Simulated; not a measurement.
# What goes wrong in a band-gap calculation: CaMoO4 (I4_1/a), part 2 of 2

How do typical input mistakes show in the output? The test case is CaMoO4 (I4_1/a).

DFT, r2SCAN, plane waves, PAW.

So far. Step 2 (The sound run: r2SCAN bands): The gap is direct, at Γ.

## 5. Faulty input 3

The input, input.yaml:

```yaml
crystal:
  lattice:
    - [-2.6118, 2.6118, 5.71425]
    - [2.6118, -2.6118, 5.71425]
    - [2.6118, 2.6118, -5.71425]
  atoms:
    - { symbol: Ca, position: [0.75, 0.25, 0.5] }
    - { symbol: Ca, position: [0.0, 0.0, 0.0] }
    - { symbol: Mo, position: [0.25, 0.75, 0.5] }
    - { symbol: Mo, position: [0.5, 0.5, 0.0] }
    - { symbol: O, position: [0.57776, 0.98246, 0.89142] }
    - { symbol: O, position: [0.73246, 0.34104, 0.9047] }
    - { symbol: O, position: [0.09104, 0.68634, 0.10858] }
    - { symbol: O, position: [0.43634, 0.82776, 0.0953] }
    - { symbol: O, position: [0.17224, 0.26754, 0.60858] }
    - { symbol: O, position: [0.01754, 0.90896, 0.5953] }
    - { symbol: O, position: [0.65896, 0.56366, 0.39142] }
    - { symbol: O, position: [0.31366, 0.42224, 0.4047] }
kpoints:
  mp_grid: { grid: [6, 6, 6] }
  band_path:
    path:
      - [0.0, 0.0, 0.0]
      - [0.0, 0.0, 0.5]
      - [0.25, 0.25, 0.25]
      - [0.0, 0.5, 0.0]
      - [0.5, 0.5, -0.5]
      - [0.30222776, 0.69777224, -0.30222776]
      - [-0.30222776, 0.30222776, 0.30222776]
      - [-0.10445551, 0.10445551, 0.5]
    npoints: 1
hamiltonian:
  xc: r2scan
scf:
  occupations: { method: fermi_dirac, width: 0.02 }
  n_extra_bands: 8
  max_iter: 60
output:
  eigenvalues: true
  forces: true
  stress: true
basis:
  ecutwfc: 100
```

The run is started by

```console
$ dft run input.yaml --threads 24 --pin off --max-ram 82944MiB --backend cuda --events-out ev --progress --plain --runs-dir out --devices 1 --max-vram 78GiB
```

Numbers of over 12 decimals in the logs are rounded to 6 here.

The program printed:

```text
Warning: basis.ecutwfc = 100 eV is below the records' recommended 500 eV, and the density's cutoff is lower with it unless basis.ecutrho_ratio is high enough to keep the records' density cutoff: compare with a run at a higher cutoff
[...]
GPUs: using 1 of 1 available (devices: 1).
[...]
GPU FFT provider: cuFFT
GPU libraries: cuBLAS 13.8.1, cuFFT 12.4.0, cuSOLVER 12.3.2
[...]
Crystal: 12 atoms, lattice volume = 155.919 Å³
Basis set: ecut = 100 eV, 357 PW (Γ), exchange–correlation on 96×96×96 points (64 copies of the dense FFT grid, shifted against one another)
Bands: 56, of which v1, the nominal top of the filled ones, is band 48 counted from 1 (47 counted from 0)
Symmetry: 8 space group operations
[...]
k-points: 36 of 216
[...]
GPU buffer pool allocated for 13824 grid points (all kernels)
[...]
SCF iter   1: F=—  HF=-17665.674644 eV  |F-HF|=—  |Δ(HF+E_count)|=         —  Δρ=5.55e-1  dr2=2.85e2  dr2_τ=4.09e1  ethr=1.77e-3  ⟨swp⟩=8.5  Hψ=8194  notcnv=0
[...]
SCF iter   9: F=-17515.267143 eV  HF=-17515.267143 eV  |F-HF|=4.55e-10  |Δ(HF+E_count)|=   9.20e-8  Δρ=1.31e-6  dr2=3.48e-9  dr2_τ=1.04e-10  ethr=1.04e-10  ⟨swp⟩=12.1  Hψ=8701  notcnv=0
SCF 1 converged in 9 iterations: F = -17515.267143 eV  dr2 = 3.48e-9
[...]
NSCF: frozen V_eff on 8 k-points
SCF converged after 9 iterations
Free energy (F): -17515.267143 eV
[...]
Internal energy: -17515.267143 eV  (E = F + TS)
E sigma→0 (E₀):  -17515.267143 eV
Fermi energy:    11.712199 eV
[...]
--- Forces (eV/Å), atoms counted from 1 ---
  atom   1  Ca    -0.00000000    -0.00000000     0.00000000
  atom   2  Ca    -0.00000000    -0.00000000     0.00000000
  atom   3  Mo     0.00000000    -0.00000000     0.00000000
  atom   4  Mo     0.00000000     0.00000000     0.00000000
  atom   5  O     -4.74548731    -8.33002924    -5.76139881
  atom   6  O      8.33002924    -4.74548731    -5.76139881
  atom   7  O      4.74548731     8.33002924    -5.76139881
  atom   8  O     -8.33002924     4.74548731    -5.76139881
  atom   9  O      4.74548731     8.33002924     5.76139881
  atom  10  O     -8.33002924     4.74548731     5.76139881
  atom  11  O     -4.74548731    -8.33002924     5.76139881
  atom  12  O      8.33002924    -4.74548731     5.76139881
  max |Σ_I F_I| component: 2.66e-15 eV/Å
--- Stress (GPa, compression-positive) ---
      -40.214616       0.000000       0.000000
       -0.000000     -40.214616       0.000000
        0.000000       0.000000     -32.101705
  P = ⅓ Tr σ = -37.5103 GPa (-375.103 kbar)
--- Band table (eV; the first three rows and the last of 36) ---
  k-point 0: bands = [... 44 lower, 9.1265, 9.5314, 10.0328, 10.0328, 13.1136, 13.5954, 13.6990, 14.4644, ... 4 higher]
  k-point 1: bands = [... 44 lower, 8.9447, 9.2164, 9.3774, 9.8363, 14.1103, 14.4154, 14.7407, 15.0518, ... 4 higher]
  k-point 2: bands = [... 44 lower, 8.5658, 8.9313, 9.0424, 9.5166, 13.9474, 14.4175, 14.9081, 15.0486, ... 4 higher]
  k-point 35: bands = [... 44 lower, 9.0990, 9.0990, 9.5570, 9.5570, 13.6679, 13.6679, 14.5199, 14.5199, ... 4 higher]
```

Wall time 1.5 s (1 × NVIDIA GB200 (shared by 2 runs) with 24 threads of Arm Neoverse V2, shared host); peak memory 1 GiB.

It printed:

* Fermi energy: 11.71 eV
* pressure: -37.51 GPa
* gap: 2.845 eV
* least direct gap: 3.081 eV

What is wrong here?

The run ended normally, though the input holds a fault or crude settings.

The fault: cutoff far too low. The basis can't hold the pseudo-orbitals, so levels and energy are far off. The gap by band count reads 2.84 eV against 3.85 eV.

## 6. Faulty input 4

input.yaml, the sections that differ from step 5:

```yaml
kpoints:
  mp_grid: { grid: [6, 6, 6] }
scf:
  occupations: { method: fixed }
  n_extra_bands: 8
basis:
  ENCUT: 500
# crystal, hamiltonian, output: as in step 5
```

The program printed:

```text
Error: YAML parse error: error: line 31 column 3: unknown field `ENCUT`, expected one of ecutwfc, ecutrho_ratio, smooth_cutoff_half_width, xc_grid, low_memory, fft_grid_basis, precision, gaussian, splines
  --> <input>:31:3
   |
29 |   stress: true
30 | basis:
31 |   ENCUT: 500
   |   ^ unknown field `ENCUT`, expected one of ecutwfc, ecutrho_ratio, smooth_cutoff_half_width, xc_grid, low_memory, fft_grid_basis, precision, gaussian, splines
```

Wall time 0.02 s (24 threads); peak memory 0.018 GiB.

Question: What is wrong here?

The run ended with an error.

The program's message: “Error: YAML parse error: error: line 31 column 3: unknown field `ENCUT`, expected one of ecutwfc, ecutrho_ratio, smooth_cutoff_half_width, xc_grid, low_memory, fft_grid_basis, precision, gaussian, spl …”

The fault: a key or word of another program. The word belongs to another program; here the wavefunction cutoff is basis.ecutwfc, the mesh kpoints.mp_grid and the screened hybrid hse06.

## 7. Outcome

```
sound run                                : gap 3.85 eV
gap read off a coarse mesh, no band path : converged, gap 3.85 eV
gap read at the zone centre alone        : converged, gap 3.81 eV
cutoff far too low                       : converged, gap 2.84 eV
a key or word of another program         : refused
```

What this shows: 3 of the 4 faulty inputs ran to the end and printed a gap: a normal exit is no proof of a sound input, and warnings, forces and pressure in the log are worth a look. One did no harm to the gap here: gap read off a coarse mesh, no band path.

[Paths, hosts, dates, memory and timing lines, banners, echoed tables and standing remarks are left out of the program output.]

[Logs are printed without paths, hosts, clocks, repeated set-up lines and the standing remarks that a program may print on its own settings, such as how far it seeks lower states.]

[Runs of the session that timed out or met a known fault of the program may be left out.]

[Cells called generated may have been cut or substituted from an entry of the Crystallography Open Database or the Materials Project.]

[Hosts, paths, dates, database ids (printed as entryN), source tags and the programs' standing remarks are cut or masked in the printed files.]
